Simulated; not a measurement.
**Phonon-limited resistivity of MoP (P-6m2)**

Question: is the lattice of MoP (P-6m2) stable, and if so, what are its coupling constant and resistivity?

Method: DFT PBE, scalar-relativistic, plane waves, PAW.

**Measured values to reproduce.**

“Extremely high conductivity observed in the triple point topological metal MoP” (2019, pmc:6554310) reports for MoP, by specific heat (single crystal grown by chemical vapor transport): Sommerfeld coefficient γ (electronic specific heat coefficient) 2.37 mJ/(mol K²).

## (1) The structure

The structure is hexagonal, space group P-6m2 (No. 187). Conventional cell: a = 3.223 Å, b = 3.223 Å, c = 3.191 Å, α = 90.00°, β = 90.00°, γ = 120.00°. Nearest to Mo lie 6 P at 2.45 Å. Nearest to P lie 6 Mo at 2.45 Å. Farther neighbours are not listed.

## (2) Relaxation

Lattice constant and positions set the bands and the force constants, so the cell is relaxed first.

input.yaml reads:

```yaml
crystal:
  lattice:
    - [3.223, 0.0, 0.0]
    - [-1.6115, 2.7911998764, 0.0]
    - [0.0, 0.0, 3.191]
  atoms:
    - { symbol: Mo, position: [0.0, 0.0, 0.0] }
    - { symbol: P, position: [0.3333333333, 0.6666666667, 0.5] }
kpoints:
  mp_grid: { grid: [12, 12, 10] }
hamiltonian:
  xc: pbe
scf:
  occupations: { method: gaussian, width: 0.1 }
output:
  forces: true
  stress: true
  eigenvalues: true
relax:
  adjacent_minimum: "off"
  f_tol: 0.005
  max_steps: 80
  cell: { stress_tol: 0.05 }
```

Started as:

```bash
dft run input.yaml --threads 4 --pin off --max-ram 10240MiB --backend cpu --events-out ev --progress --plain --runs-dir out
```

Numbers of over 12 decimals in the logs are rounded to 6 here.

Output:

```text
Engine: dft, aarch64-unknown-linux-gnu
Pseudopotentials: kind: paw
Pseudopotential: Mo, paw, valence charge 14, recommended cutoff 420 eV (normal), Mo.paw
Pseudopotential: P, paw, valence charge 5, recommended cutoff 420 eV (normal), P.paw
Functional definition: PBE
  parameter kappa = 0.804
  parameter beta = 0.066725
  exchange = pbe_x(kappa = kappa, mu = beta*pi^2/3)
  correlation = pbe_c(beta = beta)
Crystal: 2 atoms, lattice volume = 28.706 Å³
Basis set: ecut = 420 eV, 551 PW (Γ), exchange–correlation on 48×48×48 points (8 copies of the dense FFT grid, shifted against one another)
Bands: 14, of which v1, the nominal top of the filled ones, is band 10 counted from 1 (9 counted from 0)
Symmetry: 12 space group operations
Space group: P-6m2 (ITA 187), of the structure as read, at distance tolerance 3.1e-5 Å
k-points: 114 of 1440 (time reversal used)
Non-local potential: Mo, projectors of the file, l = 0: 3, l = 1: 2, l = 2: 2, l = 3: 1
Non-local potential: P, projectors of the file, l = 0: 2, l = 1: 2, l = 2: 2
PAW form: soft (Blöchl's): semilocal exchange-correlation on the pseudo side does not see the compensation charge
PAW one-centre angular grid: Mo, 590 points (default); XC on 64 Gauss nodes
PAW one-centre angular grid: P, 110 points (default); XC on 64 Gauss nodes
Initial density: superposition of atomic densities (neutral atoms: chi_scale 0, normalization atom), corrected by the library's trained network
Initial wavefunctions: pseudopotential atomic-orbital guess
Functional: x = pbe(κ = 0.804, μ = 0.219515), c = pbe(β = 0.066725)
SCF iter   1: F=—  HF=-5713.062250 eV  |F-HF|=—  |Δ(HF+E_count)|=         —  Δρ=6.65e-3  dr2=4.91e-3  ethr=1.77e-3  ⟨swp⟩=5.1  Hψ=9343  notcnv=0
preconditioner: auto → none  [metal: Δε(μ)=0.054 eV  Ē_g=8.824 eV  σ=0.100 eV  W_gap=0.29  n_scr=8 (ndim 8)  ℏωp=23.0 eV  f_vac=0.000  D(μ)=0.87/eV (n_scr^D=8)  sad-step TF]
SCF iter   2: F=—  HF=-5713.063378 eV  |F-HF|=—  |Δ(HF+E_count)|=   1.13e-3  Δρ=3.93e-3  dr2=2.04e-3  ethr=2.59e-5  ⟨swp⟩=1.1  Hψ=2520  notcnv=0
SCF iter   3: F=—  HF=-5713.064031 eV  |F-HF|=—  |Δ(HF+E_count)|=   6.53e-4  Δρ=2.92e-4  dr2=1.55e-5  ethr=1.07e-5  ⟨swp⟩=2.1  Hψ=2172  notcnv=0
SCF iter   4: F=—  HF=-5713.064031 eV  |F-HF|=—  |Δ(HF+E_count)|=   2.77e-8  Δρ=6.39e-5  dr2=6.33e-7  ethr=8.16e-8  ⟨swp⟩=2.0  Hψ=2538  notcnv=0
iter 5 did not close the SCF: its close was put off for the readings that it lacked (scf_convergence_deferred on its scf_iter line)
SCF iter   5: F=-5713.064032 eV  HF=-5713.064032 eV  |F-HF|=3.02e-9  |Δ(HF+E_count)|=   2.36e-7  Δρ=1.26e-5  dr2=2.93e-8  ethr=3.33e-9  ⟨swp⟩=2.7  Hψ=2501  notcnv=0
SCF iter   6: F=-5713.064032 eV  HF=-5713.064032 eV  |F-HF|=1.47e-10  |Δ(HF+E_count)|=   1.02e-8  Δρ=2.11e-6  dr2=8.28e-10  ethr=1.54e-10  ⟨swp⟩=3.3  Hψ=5909  notcnv=0
SCF 1 converged in 6 iterations: F = -5713.064032 eV  dr2 = 8.28e-10
  greatest PAW one-centre occupation: 0.998 electrons in one spin orbital (limit 2), on the Mo atom at site 0 (counted from 0), in its partial waves of l = 0
relax step   1: F+E_penalty+E_count = -5713.06403156 eV  Δ(F+E_penalty+E_count) = +0.000e0 eV  max|allowed force component| = 9.252e-18 eV/Å  Δτ_max = 0.0000 Å  P = +2.650 GPa  Ω = 28.706 Å³  (6 SCF iters, dr2 threshold 1.00e-7 eV, accepted)
Crystal: 2 atoms, lattice volume = 29.205 Å³
Basis set: ecut = 420 eV, 599 PW (Γ), exchange–correlation on 48×48×48 points (8 copies of the dense FFT grid, shifted against one another)
Initial density: handed on by an earlier stage of this run
Initial wavefunctions: those handed on with the density
iter 1 solved again at ethr=3.52e-6 eV; its pass at ethr=3.10e-3 eV (dr2=6.70e-4 eV) is discarded
SCF iter   1: F=—  HF=-5713.065852 eV  |F-HF|=—  |Δ(HF+E_count)|=         —  Δρ=1.63e-3  dr2=7.41e-4  ethr=3.52e-6  ⟨swp⟩=2.0  Hψ=11277  notcnv=0
preconditioner: auto → none  [metal: Δε(μ)=0.050 eV  Ē_g=8.704 eV  σ=0.100 eV  W_gap=0.27  n_scr=8 (ndim 8)  ℏωp=22.8 eV  f_vac=0.000  D(μ)=0.94/eV (n_scr^D=8)]
SCF iter   2: F=—  HF=-5713.065689 eV  |F-HF|=—  |Δ(HF+E_count)|=   1.64e-4  Δρ=7.01e-4  dr2=9.96e-5  ethr=3.52e-6  ⟨swp⟩=2.2  Hψ=2229  notcnv=0
SCF iter   3: F=—  HF=-5713.065684 eV  |F-HF|=—  |Δ(HF+E_count)|=   4.37e-6  Δρ=1.75e-4  dr2=5.01e-6  ethr=5.24e-7  ⟨swp⟩=1.6  Hψ=1950  notcnv=0
iter 4 did not close the SCF: its close was put off for the readings that it lacked (scf_convergence_deferred on its scf_iter line)
SCF iter   4: F=-5713.065685 eV  HF=-5713.065685 eV  |F-HF|=1.14e-8  |Δ(HF+E_count)|=   5.62e-7  Δρ=1.49e-5  dr2=2.64e-8  ethr=2.64e-8  ⟨swp⟩=2.1  Hψ=2166  notcnv=0
iter 5 did not close the SCF: its close was put off for the readings that it lacked (scf_convergence_deferred on its scf_iter line)
SCF iter   5: F=-5713.065685 eV  HF=-5713.065685 eV  |F-HF|=2.36e-10  |Δ(HF+E_count)|=   2.10e-8  Δρ=2.31e-6  dr2=5.56e-10  ethr=1.39e-10  ⟨swp⟩=2.3  Hψ=2492  notcnv=0
SCF iter   6: F=-5713.065685 eV  HF=-5713.065685 eV  |F-HF|=3.27e-11  |Δ(HF+E_count)|=  4.29e-10  Δρ=4.06e-7  dr2=4.09e-11  ethr=2.93e-12  ⟨swp⟩=1.0  Hψ=4707  notcnv=0
SCF 2 converged in 6 iterations: F = -5713.065685 eV  dr2 = 4.09e-11
relax step   2: F+E_penalty+E_count = -5713.06568505 eV  Δ(F+E_penalty+E_count) = -1.653e-3 eV  max|allowed force component| = 2.776e-17 eV/Å  Δτ_max = 0.0000 Å  P = -0.753 GPa  Ω = 29.205 Å³  energy of the carried Pulay correction = -1.180e-4 eV  (6 SCF iters, dr2 threshold 2.00e-7 eV, accepted)
Crystal: 2 atoms, lattice volume = 29.064 Å³
Basis set: ecut = 420 eV, 575 PW (Γ), exchange–correlation on 48×48×48 points (8 copies of the dense FFT grid, shifted against one another)
iter 1 solved again at ethr=8.21e-7 eV; its pass at ethr=3.10e-3 eV (dr2=1.56e-4 eV) is discarded
SCF iter   1: F=—  HF=-5713.067077 eV  |F-HF|=—  |Δ(HF+E_count)|=         —  Δρ=8.14e-4  dr2=1.71e-4  ethr=8.21e-7  ⟨swp⟩=2.6  Hψ=10638  notcnv=0
preconditioner: auto → none  [metal: Δε(μ)=0.056 eV  Ē_g=8.735 eV  σ=0.100 eV  W_gap=0.31  n_scr=8 (ndim 8)  ℏωp=22.8 eV  f_vac=0.000  D(μ)=0.91/eV (n_scr^D=8)]
SCF iter   2: F=—  HF=-5713.067027 eV  |F-HF|=—  |Δ(HF+E_count)|=   4.96e-5  Δρ=3.17e-4  dr2=1.55e-5  ethr=8.21e-7  ⟨swp⟩=2.4  Hψ=2345  notcnv=0
SCF iter   3: F=—  HF=-5713.067027 eV  |F-HF|=—  |Δ(HF+E_count)|=   5.84e-7  Δρ=9.38e-5  dr2=1.17e-6  ethr=8.13e-8  ⟨swp⟩=1.1  Hψ=1664  notcnv=0
iter 4 did not close the SCF: its close was put off for the readings that it lacked (scf_convergence_deferred on its scf_iter line)
SCF iter   4: F=-5713.067027 eV  HF=-5713.067027 eV  |F-HF|=7.57e-10  |Δ(HF+E_count)|=   1.38e-7  Δρ=6.00e-6  dr2=4.38e-9  ethr=6.14e-9  ⟨swp⟩=1.5  Hψ=1884  notcnv=0
iter 5 did not close the SCF: its close was put off for the readings that it lacked (scf_convergence_deferred on its scf_iter line)
SCF iter   5: F=-5713.067027 eV  HF=-5713.067027 eV  |F-HF|=9.09e-13  |Δ(HF+E_count)|=   2.97e-9  Δρ=7.99e-7  dr2=8.93e-11  ethr=2.31e-11  ⟨swp⟩=2.1  Hψ=2550  notcnv=0
SCF iter   6: F=-5713.067027 eV  HF=-5713.067027 eV  |F-HF|=3.64e-12  |Δ(HF+E_count)|=  1.91e-11  Δρ=1.20e-7  dr2=1.50e-12  ethr=1.00e-12  ⟨swp⟩=1.0  Hψ=4302  notcnv=0
SCF 3 converged in 6 iterations: F = -5713.067027 eV  dr2 = 1.50e-12
relax step   3: F+E_penalty+E_count = -5713.06702687 eV  Δ(F+E_penalty+E_count) = -1.342e-3 eV  max|allowed force component| = 9.252e-17 eV/Å  Δτ_max = 0.0000 Å  P = +0.008 GPa  Ω = 29.064 Å³  energy of the carried Pulay correction = -8.704e-5 eV  (6 SCF iters, dr2 threshold 2.00e-7 eV, accepted)
[...]
relax step   4: F+E_penalty+E_count = -5713.06702873 eV  Δ(F+E_penalty+E_count) = -1.856e-6 eV  max|allowed force component| = 9.252e-18 eV/Å  Δτ_max = 0.0000 Å  P = +0.004 GPa  Ω = 29.063 Å³  energy of the carried Pulay correction = -8.695e-5 eV  (7 SCF iters, dr2 threshold 1.18e-8 eV, accepted)
Initial wavefunctions: pseudopotential atomic-orbital guess (no wavefunctions were taken with the density)
iter 1 solved again at ethr=2.17e-8 eV; its pass at ethr=3.10e-3 eV (dr2=4.13e-6 eV) is discarded
SCF iter   1: F=—  HF=-5713.067115 eV  |F-HF|=—  |Δ(HF+E_count)|=         —  Δρ=6.46e-5  dr2=4.23e-8  ethr=2.17e-8  ⟨swp⟩=3.1  Hψ=14170  notcnv=0
SCF iter   2: F=—  HF=-5713.067117 eV  |F-HF|=—  |Δ(HF+E_count)|=   1.83e-6  Δρ=3.21e-5  dr2=9.54e-9  ethr=2.23e-10  ⟨swp⟩=1.8  Hψ=2072  notcnv=0
SCF iter   3: F=—  HF=-5713.067117 eV  |F-HF|=—  |Δ(HF+E_count)|=   8.07e-7  Δρ=1.61e-6  dr2=1.46e-10  ethr=5.02e-11  ⟨swp⟩=2.0  Hψ=2677  notcnv=0
iter 4 did not close the SCF: its close was put off for the readings that it lacked (scf_convergence_deferred on its scf_iter line)
SCF iter   4: F=-5713.067117 eV  HF=-5713.067117 eV  |F-HF|=3.46e-11  |Δ(HF+E_count)|=   1.76e-9  Δρ=2.72e-7  dr2=5.29e-12  ethr=1.00e-12  ⟨swp⟩=2.9  Hψ=2652  notcnv=0
iter 5 did not close the SCF: its close was put off for the readings that it lacked (scf_convergence_deferred on its scf_iter line)
SCF iter   5: F=-5713.067117 eV  HF=-5713.067117 eV  |F-HF|=2.73e-12  |Δ(HF+E_count)|=  3.73e-11  Δρ=2.11e-8  dr2=8.88e-14  ethr=1.00e-12  ⟨swp⟩=1.0  Hψ=1596  notcnv=0
iter 6 did not close the SCF: its close was put off for the readings that it lacked (scf_convergence_deferred on its scf_iter line)
SCF iter   6: F=-5713.067117 eV  HF=-5713.067117 eV  |F-HF|=9.09e-13  |Δ(HF+E_count)|=  1.82e-12  Δρ=4.21e-9  dr2=2.96e-15  ethr=1.00e-12  ⟨swp⟩=1.0  Hψ=1596  notcnv=0
iter 7 did not close the SCF: its close was put off for the readings that it lacked (scf_convergence_deferred on its scf_iter line)
SCF iter   7: F=-5713.067117 eV  HF=-5713.067117 eV  |F-HF|=0.00e0  |Δ(HF+E_count)|=  9.09e-13  Δρ=1.05e-9  dr2=1.76e-16  ethr=1.00e-12  ⟨swp⟩=1.0  Hψ=1596  notcnv=0
SCF iter   8: F=-5713.067117 eV  HF=-5713.067117 eV  |F-HF|=0.00e0  |Δ(HF+E_count)|=  1.82e-12  Δρ=2.25e-10  dr2=4.42e-18  ethr=1.00e-12  ⟨swp⟩=2.0  Hψ=4054  notcnv=0
SCF 5 converged in 8 iterations: F = -5713.067117 eV  dr2 = 4.42e-18
relax step   5: F+E_penalty+E_count = -5713.06711739 eV  Δ(F+E_penalty+E_count) = -8.866e-5 eV  max|allowed force component| = 9.252e-18 eV/Å  Δτ_max = 0.0000 Å  P = +0.005 GPa  Ω = 29.063 Å³  stress off target by 6.06e-3 GPa  SCF on the basis re-selected at this cell (its energy is not comparable with the rows above)  (8 SCF iters)
basis re-selected at this cell: Δ(F+E_penalty+E_count) = -8.866e-5 eV, ΔP = +0.001 GPa vs the last step (what re-selecting the basis moved, of the pressure what is left beyond the Pulay correction that the steps carried, after the strain that the cell walked since its last selection, with what the two solves' SCF thresholds leave and, on support functions, any second-order correction that the steps lacked; it is no m [...]
SCF converged after 8 iterations
Free energy (F): -5713.067117 eV
Harris-Foulkes:  -5713.067117 eV  (|F-HF|=0.00e0)
Internal energy: -5713.062599 eV  (E = F + TS)
E sigma→0 (E₀):  -5713.064858 eV
Entropy (-TS):   -0.004518 eV (-2.259 meV/atom)
Fermi energy:    17.009824 eV
--- Per-component energies (eV) ---
  E_band       = -66.980899
  E_kinetic    = 516.632650
  E_local      = -1034.952475  (includes V_loc(G=0)·N_el)
  E_nonlocal   = 176.234727
  E_hartree    = 359.801883
  E_xc         = -247.240984
  E_vxc        = -292.867080  (∫ρ·V_xc dr)
  E_paw        = -3770.779412  (= ΣΔE_a)
  E_vpaw       = -151.632540  (= ΣTr[D̂ρ^β])
  E_aug_tail   = 0.000053  (compensation charges beyond the density's cutoff)
  E_ewald      = -1712.759042
  E_smearing   = -0.004518  (= −TS)
  E_closure    = 0.000000  (closes the sum)
  Σ components = -5713.067117   (vs F -5713.067117, Δ=0.00e0)
--- Forces (eV/Å), atoms counted from 1 ---
  atom   1  Mo    -0.00000000     0.00000000    -0.00000000
  atom   2  P     -0.00000000     0.00000000    -0.00000000
  max |Σ_I F_I| component: 1.67e-16 eV/Å
--- Stress (GPa, compression-positive) ---
        0.004777       0.000000      -0.000000
        0.000000       0.004777      -0.000000
       -0.000000      -0.000000       0.006058
  P = ⅓ Tr σ = 0.0052 GPa (0.052 kbar)
--- Band table (eV; the first three rows and the last of 114) ---
  k-point 0: bands = [... 6 lower, 13.7190, 13.7190, 16.3383, 17.2788, 17.2788, 21.0764, 21.0764, 22.4790]
  k-point 1: bands = [... 6 lower, 13.7943, 13.7943, 16.2712, 16.8864, 16.8864, 21.3655, 21.3655, 22.6195]
  k-point 2: bands = [... 6 lower, 13.9974, 13.9974, 16.1441, 16.1441, 16.4468, 21.4548, 21.4548, 22.9900]
  k-point 113: bands = [... 6 lower, 11.3416, 13.7912, 15.7286, 18.5350, 20.2108, 21.1338, 21.2507, 21.8896]
--- Relaxed structure (4 steps of the walk, 4 accepted, 1 SCFs on fresh bases) ---
  F+E_penalty+E_count = -5713.06711739 eV   max|allowed force component| = 9.252e-18 eV/Å   (the final SCF, on the basis selected at the relaxed cell)
  cell:  # Å, volume = 29.0630 Å³
    - [3.241344, 0.0, 0.0]
    - [-1.620672, 2.807086, 0.0]
    - [0.0, 0.0, 3.194182]
  atoms:
    - { symbol: Mo, position: [0, -3.700743415524894e-17, 0.0] }
    - { symbol: P, position: [0.333333, 0.666667, 0.500000] }
```

Elapsed: 5.6 s, on 4 threads of Arm Neoverse V2, shared host; peak memory 0.38 GiB; 21 s of CPU time.

The steps of the relaxation:

| step | energy less that of the first step (eV) | largest force component (eV/Å) | pressure (GPa) | volume (Å³) |
| --- | --- | --- | --- | --- |
| 1 | 0.0000 | 0.0000 | 2.65 | 28.71 |
| 2 | -0.0017 | 0.0000 | -0.75 | 29.20 |
| 3 | -0.0030 | 0.0000 | 0.01 | 29.06 |
| 4 | -0.0030 | 0.0000 | 0.00 | 29.06 |
| 5* | -0.0031 | 0.0000 | 0.01 | 29.06 |

Relaxation steps marked * repeat the geometry before them on a plane-wave basis chosen anew for their cell, so energy and pressure can jump there.

Forces are held to the 12 operations that the run works with; a distortion that breaks them can't arise in this run.

| conventional cell, symmetrised | before | after | change |
| --- | --- | --- | --- |
| a (Å) | 3.223 | 3.241 | +0.6 % |
| b (Å) | 3.223 | 3.241 | +0.6 % |
| c (Å) | 3.191 | 3.194 | +0.1 % |
| volume (Å³/atom) | 14.35 | 14.53 | +1.2 % |

Final coordinates:

```xyz
2
Lattice="3.2413 0.0000 0.0000 -1.6207 2.8071 0.0000 0.0000 0.0000 3.1942" Properties=species:S:1:pos:R:3 pbc="T T T"
Mo    0.0000    0.0000    0.0000
P     0.0000    1.8714    1.5971
```

This step gave:

```
pressure          : 0.005204 GPa
volume per atom   : 14.53 Å³
metallic on mesh  : yes
gap on the k-mesh : 0 eV
```

The largest force is now zero by symmetry and the largest stress component 0.0061 GPa.

## (3) Relaxing tightly for phonons

No force is left; the cell is relaxed once more with another smearing and tight thresholds.

input.yaml, the sections that differ from step 2:

```yaml
crystal:
  lattice:
    - [3.2413437326, 0.0, 0.0]
    - [-1.6206718663, 2.8070860149, 0.0]
    - [0.0, 0.0, 3.1941816377]
  atoms:
    - { symbol: Mo, position: [0.0, 0.0, 0.0] }
    - { symbol: P, position: [0.3333333333, 0.6666666667, 0.5] }
scf:
  occupations: { method: methfessel_paxton, width: 0.2 }
relax:
  adjacent_minimum: "off"
  f_tol: 0.001
  max_steps: 60
  cell: { stress_tol: 0.01 }
# kpoints, hamiltonian, output: as in step 2
```

Output:

```text
[the first part of the log is left out]
  E_hartree    = 359.782307
  E_xc         = -247.243227
  E_vxc        = -292.870137  (∫ρ·V_xc dr)
  E_paw        = -3770.779613  (= ΣΔE_a)
  E_vpaw       = -151.632988  (= ΣTr[D̂ρ^β])
  E_aug_tail   = 0.000053  (compensation charges beyond the density's cutoff)
  E_ewald      = -1712.815819
  E_smearing   = -0.000286  (= −TS)
  E_closure    = 0.000000  (closes the sum)
  Σ components = -5713.064883   (vs F -5713.064883, Δ=0.00e0)
[...]
--- Stress (GPa, compression-positive) ---
        0.006767       0.000000       0.000000
        0.000000       0.006767      -0.000000
        0.000000      -0.000000       0.000353
  P = ⅓ Tr σ = 0.0046 GPa (0.046 kbar)
--- Band table (eV; the first three rows and the last of 114) ---
[...]
--- Relaxed structure (2 steps of the walk, 2 accepted, 1 SCFs on fresh bases) ---
[...]
cell:  # Å, volume = 29.0602 Å³
    - [3.241187, 0, 0]
    - [-1.620594, 2.806950, 0]
    - [0, 0, 3.194183]
  atoms:
    - { symbol: Mo, position: [0, -3.700743415524895e-17, 0] }
    - { symbol: P, position: [0.333333, 0.666667, 0.5] }
```

The job ended after 3.2 s (4 threads; peak memory 0.38 GiB; 12 s of CPU time).

Little changed from the start: no atom moved by 0.005 Å and no cell edge by 0.1 %.

Numbers from this step:

| Quantity | Value |
| --- | --- |
| pressure | 0.004629 GPa |

The largest force is now zero by symmetry and the largest stress component 0.0068 GPa, small enough for phonons.

(Part 1 of 4 ends here.)

[Logs are printed without paths, hosts, clocks, repeated set-up lines and the standing remarks that a program may print on its own settings, such as how far it seeks lower states.]

[Hosts, paths, dates, database ids (printed as entryN), source tags and the programs' standing remarks are cut or masked in the printed files.]
